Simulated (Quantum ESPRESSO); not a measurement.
**How CaF2 (Fm-3m) screens a charge (Quantum ESPRESSO)**

Aim: the relaxed cell of CaF2 (Fm-3m) and its electronic and static dielectric tensors, which screen a charged defect from its periodic copies.

Method: Quantum ESPRESSO plane-wave DFT, PBEsol, GBRV 1.5 PBEsol potentials, in Quantum ESPRESSO 7.5.

Experimental background.

“Microwave characterisation of CaF2 at cryogenic temperatures using a dielectric resonator technique” (2012, arxiv:1209.0110) reports for CaF2, fluorite, by TE011 dielectric resonator (Bridgman-grown crystal machined into a cylinder, 15 K): static dielectric constant (real relative permittivity at 29.25 GHz, 15 K) 6.483 ± 0.026 [Microwave value at 29.25 GHz; abstract gives 6.484 at 15 K; uncertainty dominated by …].

## Step 1: Set-up

The structure is cubic, space group Fm-3m (No. 225). Conventional cell: a = 5.516 Å, b = 5.516 Å, c = 5.516 Å, α = 90.00°, β = 90.00°, γ = 90.00°. Nearest to Ca lie 8 F at 2.39 Å. F has 4 Ca at 2.39 Å nearest. Farther neighbours and most contacts between anions are not listed.

## Step 2: Relaxing cell and atoms

Linear response needs a structure at rest, so cell and atoms are relaxed first, and a last SCF run takes the basis of the final cell.

The input, pw.in:

```
&CONTROL
  calculation = 'vc-relax'
  prefix = 'pwscf'
  outdir = './tmp'
  pseudo_dir = './pseudo'
  tprnfor = .true.
  tstress = .true.
  disk_io = 'low'
  nstep = 70
  forc_conv_thr = 0.00019
  etot_conv_thr = 0.0001
/
&SYSTEM
  ibrav = 0
  nat = 3
  ntyp = 2
  ecutwfc = 40
  ecutrho = 324
  nbnd = 16
  occupations = 'fixed'
/
&ELECTRONS
  conv_thr = 3d-09
  electron_maxstep = 100
  mixing_beta = 0.5
/
&IONS
  ion_dynamics = 'bfgs'
/
&CELL
  press_conv_thr = 0.3
/
ATOMIC_SPECIES
Ca    40.0780 ca_pbesol_v1.uspp.F.UPF
F     18.9984 f_pbesol_v1.4.uspp.F.UPF
CELL_PARAMETERS angstrom
   0.0000000000    2.7580260000    2.7580260000
   2.7580260000    0.0000000000    2.7580260000
   2.7580260000    2.7580260000    0.0000000000
ATOMIC_POSITIONS crystal
Ca     0.0000000000    0.0000000000    0.0000000000
F      0.7500000000    0.7500000000    0.7500000000
F      0.2500000000    0.2500000000    0.2500000000
K_POINTS automatic
8 8 8 0 0 0
```

Started as:

```bash
OMP_NUM_THREADS=1 mpirun -n 8 pw.x -nk 8 -in pw.in > pw.out
```

The program printed:

```text
[shortened: banners, details of potentials and solvers, and blank lines are left out]
     Message from routine setup:
     using ibrav=0 with symmetry is DISCOURAGED, use correct ibrav instead
     K-points division:     npool     =       8
     G-vector sticks info
     bravais-lattice index     =            0
     lattice parameter (alat)  =       7.3708  a.u.
     unit-cell volume          =     283.1533 (a.u.)^3
     number of atoms/cell      =            3
     number of atomic types    =            2
     number of electrons       =        24.00
     number of Kohn-Sham states=           16
     kinetic-energy cutoff     =      40.0000  Ry
     charge density cutoff     =     324.0000  Ry
     scf convergence threshold =      3.0E-09
     mixing beta               =       0.5000
     number of iterations used =            8  plain     mixing
     energy convergence thresh.=      1.0E-04
     force convergence thresh. =      1.9E-04
     press convergence thresh. =      3.0E-01
     Exchange-correlation= SLA  PW   PSX  PSC
                           (   1   4  10   8   0   0   0)
     nstep                     =           70
     crystal axes: (cart. coord. in units of alat)
               a(1) = (   0.000000   0.707107   0.707107 )
               a(2) = (   0.707107   0.000000   0.707107 )
               a(3) = (   0.707107   0.707107   0.000000 )
     PseudoPot. # 1 for Ca read from file:
     ca_pbesol_v1.uspp.F.UPF
     Pseudo is Ultrasoft + core correction, Zval = 10.0
[...]
PseudoPot. # 2 for F  read from file:
     f_pbesol_v1.4.uspp.F.UPF
     Pseudo is Ultrasoft, Zval =  7.0
     atomic species   valence    mass     pseudopotential
     Ca               10.00    40.07800     Ca( 1.00)
     F                 7.00    18.99840     F ( 1.00)
     48 Sym. Ops., with inversion, found
     site n.     atom                  positions (alat units)
         1        Ca     tau(   1) = (   0.0000000   0.0000000   0.0000000  )
         2        F      tau(   2) = (   1.0606602   1.0606602   1.0606602  )
[...]
number of k points=    29
                       cart. coord. in units 2pi/alat
        k(    1) = (   0.0000000   0.0000000   0.0000000), wk =   0.0039062
        k(    2) = (   0.0883883   0.0883883  -0.0883883), wk =   0.0312500
[...]
Dense  grid:    27941 G-vectors     FFT dimensions: (  45,  45,  45)
     Smooth grid:     9721 G-vectors     FFT dimensions: (  30,  30,  30)
     Check: negative core charge=   -0.000002
     starting charge      23.9948, renormalised to      24.0000
     Self-consistent Calculation
     iteration #  1     ecut=    40.00 Ry     beta= 0.50
     total energy              =    -172.32343181 Ry
     estimated scf accuracy    <       0.31019646 Ry
     iteration #  2     ecut=    40.00 Ry     beta= 0.50
[...]
total energy              =    -172.42474212 Ry
     estimated scf accuracy    <          4.7E-09 Ry
     iteration # 11     ecut=    40.00 Ry     beta= 0.50
[...]
k = 0.0000 0.0000 0.0000 (  1243 PWs)   bands (ev):
   -32.9975 -16.7724 -16.0307 -14.0164 -14.0164 -14.0164   0.9280   0.9280
     0.9280   2.7226   2.7226   2.7226   9.9116  11.9894  11.9894  13.9691
          k = 0.0884 0.0884-0.0884 (  1218 PWs)   bands (ev):
   -32.9932 -16.8114 -16.0682 -14.0220 -14.0220 -13.9492   0.9958   0.9958
     1.0487   2.5434   2.6529   2.6529  10.3095  12.0202  12.0202  13.8234
     [... the bands of further k-points are left out ...]
     highest occupied, lowest unoccupied level (ev):     2.9756    9.9116
!    total energy              =    -172.42474212 Ry
     estimated scf accuracy    <          2.7E-10 Ry
[...]
convergence has been achieved in  11 iterations
     Forces acting on atoms (cartesian axes, Ry/au):
     atom    1 type  1   force =    -0.00000000    0.00000000   -0.00000000
     atom    2 type  2   force =     0.00000000    0.00000000    0.00000000
[...]
Total force =     0.000000     Total SCF correction =     0.000000
          total   stress  (Ry/bohr**3)                   (kbar)     P=      -44.29
  -0.00030105   0.00000000   0.00000000          -44.29        0.00        0.00
   0.00000000  -0.00030105   0.00000000            0.00      -44.29        0.00
[...]
number of scf cycles    =   1
     number of bfgs steps    =   0
     enthalpy           new  =    -172.4247421174 Ry
     new trust radius        =       0.0253294102 bohr
[...]
new unit-cell volume =    276.80799 a.u.^3 (    41.01871 Ang^3 )
[...]
CELL_PARAMETERS (angstrom)
   0.000000000   2.737268139   2.737268139
   2.737268139   0.000000000   2.737268139
[...]
ATOMIC_POSITIONS (crystal)
Ca               0.0000000000       -0.0000000000        0.0000000000
F                0.7500000000        0.7500000000        0.7500000000
[...]
Self-consistent Calculation
[...]
k = 0.0000 0.0000 0.0000 (  1243 PWs)   bands (ev):
[...]
k = 0.0901 0.0901-0.0901 (  1218 PWs)   bands (ev):
[...]
[... the bands of further k-points are left out ...]
     highest occupied, lowest unoccupied level (ev):     3.5242   10.7862
!    total energy              =    -172.42713009 Ry
[...]
convergence has been achieved in   7 iterations
     Forces acting on atoms (cartesian axes, Ry/au):
[...]
Total force =     0.000000     Total SCF correction =     0.000000
          total   stress  (Ry/bohr**3)                   (kbar)     P=        1.78
[...]
number of scf cycles    =   3
     number of bfgs steps    =   2
     enthalpy           old  =    -172.4262939520 Ry
     enthalpy           new  =    -172.4271300915 Ry
     CASE: enthalpy          _new < enthalpy          _old
     new trust radius        =       0.0022521150 bohr
[...]
new unit-cell volume =    268.02171 a.u.^3 (    39.71672 Ang^3 )
[...]
CELL_PARAMETERS (angstrom)
[...]
ATOMIC_POSITIONS (crystal)
[...]
Self-consistent Calculation
[...]
End of self-consistent calculation
          k = 0.0000 0.0000 0.0000 (  1139 PWs)   bands (ev):
   -32.2043 -16.3795 -15.5528 -13.2254 -13.2254 -13.2254   1.2825   1.2825
     1.2825   3.2412   3.2412   3.2412  10.7533  12.7258  12.7258  14.9301
          k = 0.0900 0.0900-0.0900 (  1155 PWs)   bands (ev):
   -32.1985 -16.4230 -15.5960 -13.2325 -13.2325 -13.1522   1.3566   1.3566
     1.4195   3.0507   3.1660   3.1660  11.1623  12.7623  12.7623  14.7715
     [... the bands of further k-points are left out ...]
     highest occupied, lowest unoccupied level (ev):     3.5036   10.7533
!    total energy              =    -172.42683774 Ry
[...]
The total energy is the sum of the following terms:
     one-electron contribution =     -66.59332603 Ry
     hartree contribution      =      45.64864546 Ry
     xc contribution           =     -30.41029475 Ry
     ewald contribution        =    -121.07186242 Ry
     convergence has been achieved in  11 iterations
     Forces acting on atoms (cartesian axes, Ry/au):
     atom    1 type  1   force =     0.00000000    0.00000000   -0.00000000
     atom    2 type  2   force =     0.00000000    0.00000000    0.00000000
[...]
Total force =     0.000000     Total SCF correction =     0.000000
          total   stress  (Ry/bohr**3)                   (kbar)     P=       -2.19
  -0.00001490   0.00000000  -0.00000000           -2.19        0.00       -0.00
   0.00000000  -0.00001490  -0.00000000            0.00       -2.19       -0.00
[...]
JOB DONE.
```

Elapsed: 9.7 s, on 8 MPI ranks of Arm Neoverse V2, shared host; peak memory 0.59 GiB; 77 s of CPU time.

The volume goes from 41.96 to 39.72 Å³, a change of -5.3 %.

(Part 1 of 2 ends here.)

[Logs are printed without paths, hosts, clocks, repeated set-up lines and the standing remarks that a program may print on its own settings, such as how far it seeks lower states.]

[Hosts, paths, dates, database ids (printed as entryN), source tags and the programs' standing remarks are cut or masked in the printed files.]
